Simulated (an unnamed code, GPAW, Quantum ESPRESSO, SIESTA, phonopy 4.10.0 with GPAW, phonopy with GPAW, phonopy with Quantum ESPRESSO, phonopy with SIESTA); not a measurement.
## Sn: vibrational entropy S against temperature, fitted and tested on a withheld row

The database entry behind the starting cell differs from later determinations by our own check (about 0.3 % short, nanocrystals), so it need not match the best structure at ambient conditions.

System: Sn, 2 Sn in the cell, space group Fd-3m. Cell as run: a = 4.697, b = 4.697, c = 4.697 Å, angles 60.0, 60.0, 60.0°, 2 atoms.

Method: DFT PBE, scalar-relativistic, plane waves, GPAW PAW setups (phonopy 4.10.0 with GPAW 26.7.0). Settings shared by all rows: cutoff 600 eV, smearing width 0.1 eV, 5×5×5 k-mesh, own relaxed cell on, 2×2×2 supercell, displacement 0.02 Å, n displaced cells 1. These are harmonic frequencies at zero temperature: anharmonic shifts and linewidths and thermal expansion are left out.

Harmonic thermodynamic functions per atom, summed by phonopy over a mesh off the zone centre; melting is ignored.

The table, with one value held back:

```
temperature (K)  vibrational entropy S (J/mol-atom/K)
              0                                  0.00
             50                                  9.62
            100                                 20.62
            200                                 35.66
            300                                 45.32
            400                                     ?
            500                                 57.81
            600                                 62.32
            700                                 66.14
            800                                 69.45
            900                                 72.38
           1000                                 75.00
```

Q: What vibrational entropy S should the row at temperature = 400 K hold? Fit a suitable law to the other rows.

**Law.** At high temperature the harmonic entropy is S = 3R [ln(T/θ₀) + 1] + b/T², with kθ₀ the geometric mean of ħω, so S − 3R ln T is a straight line in 1/T² (3R = 24.943 J/(mol K), T in K). Only rows from 300 K up are used. In symbols, S − 3R ln T = c0 + c1 (10⁴/T²), with vibrational entropy S in J/mol-atom/K.

**Fit.** Least squares on 7 rows: the means are 0.0338953 for 10⁴/T² and -97.221 for S − 3R ln T; the sums about the means are Sxx = 0.00758787 and Sxy = 0.0263875. So c1 = Sxy/Sxx = 3.4776 and c0 = -97.221 − c1 × 0.0338953 = -97.3389.

| temperature (K) | 10⁴/T² | S − 3R ln T | computed | fit | computed − fit |
| --- | --- | --- | --- | --- | --- |
| 300 | 0.11111 | -96.9517 | 45.32 | 45.319 | 0.001 |
| 500 | 0.04 | -97.2035 | 57.81 | 57.814 | -0.004 |
| 600 | 0.027778 | -97.2412 | 62.32 | 62.319 | 0.001 |
| 700 | 0.020408 | -97.2662 | 66.14 | 66.138 | 0.002 |
| 800 | 0.015625 | -97.2869 | 69.45 | 69.452 | -0.002 |
| 900 | 0.012346 | -97.2949 | 72.38 | 72.379 | 0.001 |
| 1000 | 0.01 | -97.3029 | 75.00 | 74.999 | 0.001 |

The intercept is 3R (1 − ln θ₀), so θ₀ = exp(1 − c0/3R) = 135 K, or 93.6 cm⁻¹.

**Prediction.** At temperature = 400 K, 10⁴/T² = 0.0625, the fit gives S − 3R ln T = -97.1215, so the law predicts 52.326 J/mol-atom/K. The computed value is 52.32 J/mol-atom/K, within one unit of its last digit of the prediction. The row lies between fitted rows, so this is an interpolation.

The run (GPAW, forces on displaced supercells, PBE, Sn, 2 atoms in the unit cell, k-mesh 5×5×5, supercell 2×2×2) took 11 min on 8 MPI ranks of Arm Neoverse V1, shared host.

[Host names and launcher messages were left out of these logs when they were recorded.]

[Logs are printed without paths, hosts, clocks, repeated set-up lines and the standing remarks that a program may print on its own settings, such as how far it seeks lower states.]

[Hosts, paths, dates, database ids (printed as entryN), source tags and the programs' standing remarks are cut or masked in the printed files.]

[This study's Quantum ESPRESSO runs used version 7.5.]
